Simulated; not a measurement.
# Cost against accuracy in the optics of TaTeP (model structure), part 2 of 2

How far do the settings move the optical read-outs of TaTeP (model structure)? The cell was made here by substitution or stacking, whether or not such a phase is known.

DFT, PBE, plane-wave PAW, default files, scalar-relativistic, independent-particle optical response without local fields.

So far. Step 4 (Functional r2SCAN): The strongest peak goes from 4.98 to 5.23 eV, at 2.2 times the base run's time. Step 5 (Line width, 0.2 eV): The strongest peak hardly moves (4.984 to 4.992 eV), at about the same cost.

### Step 7. Spin-orbit coupling

Does spin-orbit coupling matter here? It needs spinor wave functions, so it costs several times more.

This step: DFT, PBE, plane-wave PAW, default files, with spin-orbit coupling, independent-particle optical response without local fields.

input.yaml reads:

```yaml
crystal:
  lattice:
    - [3.5849624957, 0.0, 0.0]
    - [0.0, 3.5849624957, 0.0]
    - [0.0, 0.0, 21.6]
  atoms:
    - { symbol: Ta, position: [0.0, 0.0, 0.4171519998] }
    - { symbol: Ta, position: [0.5, 0.5, 0.5828480002] }
    - { symbol: Te, position: [0.5, 0.5, 0.3472436304] }
    - { symbol: Te, position: [0.0, 0.0, 0.6527563696] }
    - { symbol: P, position: [0.5, 0.0, 0.5] }
    - { symbol: P, position: [0.0, 0.5, 0.5] }
kpoints:
  mp_grid: { grid: [10, 10, 1] }
scf:
  occupations: { method: fermi_dirac, width: 0.1 }
hamiltonian:
  xc: pbe
  pseudopotentials: { kind: paw_fr }
magnetization:
  noncollinear: true
  spin_orbit: true
output:
  optics:
    e_range: [0, 12]
    de: 0.05
    sigma: 0.1
    drude_damping: 0.03
    nscf_kmesh: { grid: [14, 14, 1] }
    bands: { spectra_wanted_up_to: 12 }
```

Run with:

```sh
$ dft run input.yaml --threads 4 --pin off --max-ram 8192MiB --backend cpu --events-out ev --progress --plain --runs-dir out
```

Numbers of over 12 decimals in the logs are rounded to 6 here.

What it wrote:

```text
[...]
Crystal: 6 atoms, lattice volume = 277.602 Å³
Basis set: ecut = 420 eV, 5373 PW (Γ)
Bands: 82, of which v1, the nominal top of the filled ones, is band 68 counted from 1 (67 counted from 0)
[...]
k-points: 21 of 100
[...]
SCF 1 converged in 11 iterations: F = -35388.521428 eV  dr2 = 7.82e-12
[...]
SCF converged after 11 iterations
Magnetization: |M| = 0.0000 μB,  M = (+0.0000, +0.0000, +0.0000) μB
[...]
Free energy (F): -35388.521428 eV
[...]
Fermi energy:    3.943060 eV
[...]
(head of the table of spectra)
# intraband_term = drude
# n_periodic_directions = 2
[...]
# eps1_interband_at_0_completed(xx yy zz) = 119.696531 119.696531 11.370387
# k_sum = mesh_cells
# eps2_relative_error = 0.0016
# drude_weight_relative_error = 0.0062
# eps1_interband_at_0_relative_error = 0.0037
# f_sum_interband_n_eff(xx yy zz) = 45.600140 45.600140 47.200214
# f_sum_interband_n_eff_momentum_only(xx yy zz) = 36.818891 36.818891 38.393372
# fermi_ev = 3.947131
# fermi_mp_grid = 14 14 1
# fermi_mp_shift = 0 0 0
# occupation_method = fermi_dirac
# smearing_width_ev = 1e-1
# drude_damping_ev = 3e-2
[...]
# drude_plasma_energy_ev(xx yy zz) = 2.650919 2.650919 0.000000
# f_sum_intraband_n_eff(xx yy zz) = 1.414821 1.414821 0.000000
# f_sum_n_eff(xx yy zz) = 47.014961 47.014961 47.200214 of n_electrons = 68.000000
```

The job ended after 20 min (4 threads of Arm Neoverse V1, shared host; peak memory 5.2 GiB; 74 min of CPU time).

This step gave:

* strongest absorbance peak: 5.095 eV
* peak absorbance: 28.79 %
* bands summed: 206
* spectra valid up to: 19.02 eV
* program's estimate of the k-sum error in Im epsilon: 0.16 %
* electrons in the f-sum: 47.01

The absorbance of the free sheet has structure finer than the step of the table below, so its rows give means over 0.5 eV, whole bins alone (the curve runs from 0.3 to 12 eV). Peaks (eV: height): base run 0.85: 23.5, 1.75: 13.9, 5.00: 29.4; spin-orbit coupling 0.85: 19.9, 1.60: 12.7, 5.10: 28.8.

The runs together. The absorbance of the free sheet by photon energy; means over each step:

```csv
photon energy (eV),base run (%),spin-orbit coupling (%)
1.0,15.9,15.2
1.5,11.1,11.2
2.0,10.4,11.0
2.5,11.1,10.9
3.0,16.5,16.4
3.5,18.5,19.5
4.0,21.2,20.4
4.5,26.1,25.4
5.0,28.3,27.7
5.5,26.5,26.1
6.0,24.8,25.0
6.5,23.4,23.3
7.0,21.3,21.3
7.5,18.9,19.5
8.0,14.5,14.8
8.5,14.2,14.0
9.0,11.7,12.1
9.5,10.0,10.4
10.0,9.90,9.54
10.5,9.69,9.48
11.0,7.89,8.14
11.5,6.77,6.70
```

The strongest peak goes from 4.98 to 5.09 eV, at 13 times the base run's time.

### Step 8. Coarser mesh, 6×6×1

A change of the response mesh tests the sum over the zone.

This step: DFT, PBE, plane-wave PAW, default files, scalar-relativistic, independent-particle optical response without local fields.

Edit input.yaml of step 7 so:

```diff
@@ -18,6 +18,3 @@
   xc: pbe
-  pseudopotentials: { kind: paw_fr }
-magnetization:
-  noncollinear: true
-  spin_orbit: true
+  pseudopotentials: { kind: paw }
 output:
@@ -28,3 +25,3 @@
     drude_damping: 0.03
-    nscf_kmesh: { grid: [14, 14, 1] }
+    nscf_kmesh: { grid: [6, 6, 1] }
     bands: { spectra_wanted_up_to: 12 }
```

What it wrote:

```text
[...]
Crystal: 6 atoms, lattice volume = 277.602 Å³
Basis set: ecut = 420 eV, 5373 PW (Γ)
Bands: 41, of which v1, the nominal top of the filled ones, is band 34 counted from 1 (33 counted from 0)
[...]
k-points: 21 of 100
[...]
SCF 1 converged in 11 iterations: F = -35337.984293 eV  dr2 = 6.72e-13
[...]
SCF converged after 11 iterations
Free energy (F): -35337.984293 eV
[...]
Fermi energy:    3.913142 eV
[...]
(head of the table of spectra)
# intraband_term = drude
# n_periodic_directions = 2
[...]
# eps1_interband_at_0_completed(xx yy zz) = 22.869553 22.869553 12.632646
# k_sum = mesh_cells
# eps2_relative_error = 0.0019
# drude_weight_relative_error = 0.0082
# eps1_interband_at_0_relative_error = 0.0037
# f_sum_interband_n_eff(xx yy zz) = 44.919295 44.919295 47.275763
# f_sum_interband_n_eff_momentum_only(xx yy zz) = 36.096949 36.096949 38.362525
# fermi_ev = 3.922117
# fermi_mp_grid = 6 6 1
# fermi_mp_shift = 0 0 0
# occupation_method = fermi_dirac
# smearing_width_ev = 1e-1
# drude_damping_ev = 3e-2
[...]
# drude_plasma_energy_ev(xx yy zz) = 3.289527 3.289527 0.000000
# f_sum_intraband_n_eff(xx yy zz) = 2.178589 2.178589 0.000000
# f_sum_n_eff(xx yy zz) = 47.097884 47.097884 47.275763 of n_electrons = 68.000000
```

Elapsed: 35 s, on 4 threads; peak memory 1.5 GiB.

This step gave:

| Quantity | Value |
| --- | --- |
| strongest absorbance peak | 4.986 eV |
| peak absorbance | 29.45 % |
| bands summed | 103 |
| spectra valid up to | 18.99 eV |
| program's estimate of the k-sum error in Im epsilon | 0.19 % |
| electrons in the f-sum | 47.10 |

The absorbance of the free sheet has structure finer than the step of the table below, so its rows give means over 0.25 eV, whole bins alone (the curve runs from 0.3 to 12 eV). Peaks (eV: height): base run 0.850: 23.5, 1.750: 13.9, 5.000: 29.4; coarser mesh, 6×6×1 0.850: 23.5, 1.750: 13.9, 5.000: 29.4.

The runs together. Absorbance of the free sheet against photon energy; means over each step:

```csv
photon energy (eV),base run (%),"coarser mesh, 6×6×1 (%)"
0.50,5.91,5.90
0.75,17.2,17.2
1.00,15.5,15.5
1.25,9.82,9.86
1.50,10.9,10.9
1.75,13.3,13.3
2.00,9.83,9.83
2.25,9.19,9.18
2.50,11.6,11.6
2.75,12.6,12.6
3.00,16.8,16.8
3.25,18.5,18.5
3.50,18.1,18.1
3.75,19.8,19.8
4.00,20.9,20.9
4.25,23.3,23.3
4.50,27.0,27.0
4.75,27.2,27.2
5.00,28.9,28.9
5.25,27.6,27.6
5.50,26.2,26.2
5.75,26.8,26.8
6.00,25.0,25.0
6.25,22.3,22.3
6.50,23.9,23.9
6.75,22.2,22.2
7.00,21.5,21.5
7.25,20.6,20.6
7.50,19.4,19.4
7.75,15.7,15.7
8.00,14.5,14.5
8.25,14.0,14.0
8.50,14.6,14.6
8.75,13.1,13.1
9.00,11.7,11.7
9.25,10.6,10.6
9.50,10.1,10.1
9.75,9.77,9.74
10.00,10.1,10.1
10.25,9.37,9.36
10.50,9.67,9.67
10.75,9.63,9.63
11.00,7.75,7.76
11.25,6.93,6.93
11.50,6.69,6.68
11.75,6.92,6.92
```

The strongest peak hardly moves (4.984 to 4.986 eV), in 38 % of the base run's time.

### Step 9. Summary of results

| Item | Value |
| --- | --- |
| strongest absorbance peak | 4.98 eV |
| peak absorbance | 29.4 % |

In the base run the highest peak of the absorbance, the carriers’ rise at the lowest energies apart, is 29.4 % of normally incident light, at 4.98 eV (E ∥ x, up to 12 eV). The carriers' damping of 0.03 eV is typed, not computed; it shapes the response at the lowest energies. Spin-orbit coupling is left out of the base run although heavy atoms are present. In the base run the cell is 21.6 Å high, and the in-plane polarisability is (ε − 1) times that height over 4π; a run in another cell uses its own height. The Fermi-Dirac width of 0.1 eV acts as an electron temperature of 1200 K in the carriers' term. Besides steps told in other documents, this task had 1 run with a known fault of program or setting; those not told in a step above aren't shown.

[Logs are printed without paths, hosts, clocks, repeated set-up lines and the standing remarks that a program may print on its own settings, such as how far it seeks lower states.]

[Hosts, paths, dates, database ids (printed as entryN), source tags and the programs' standing remarks are cut or masked in the printed files.]
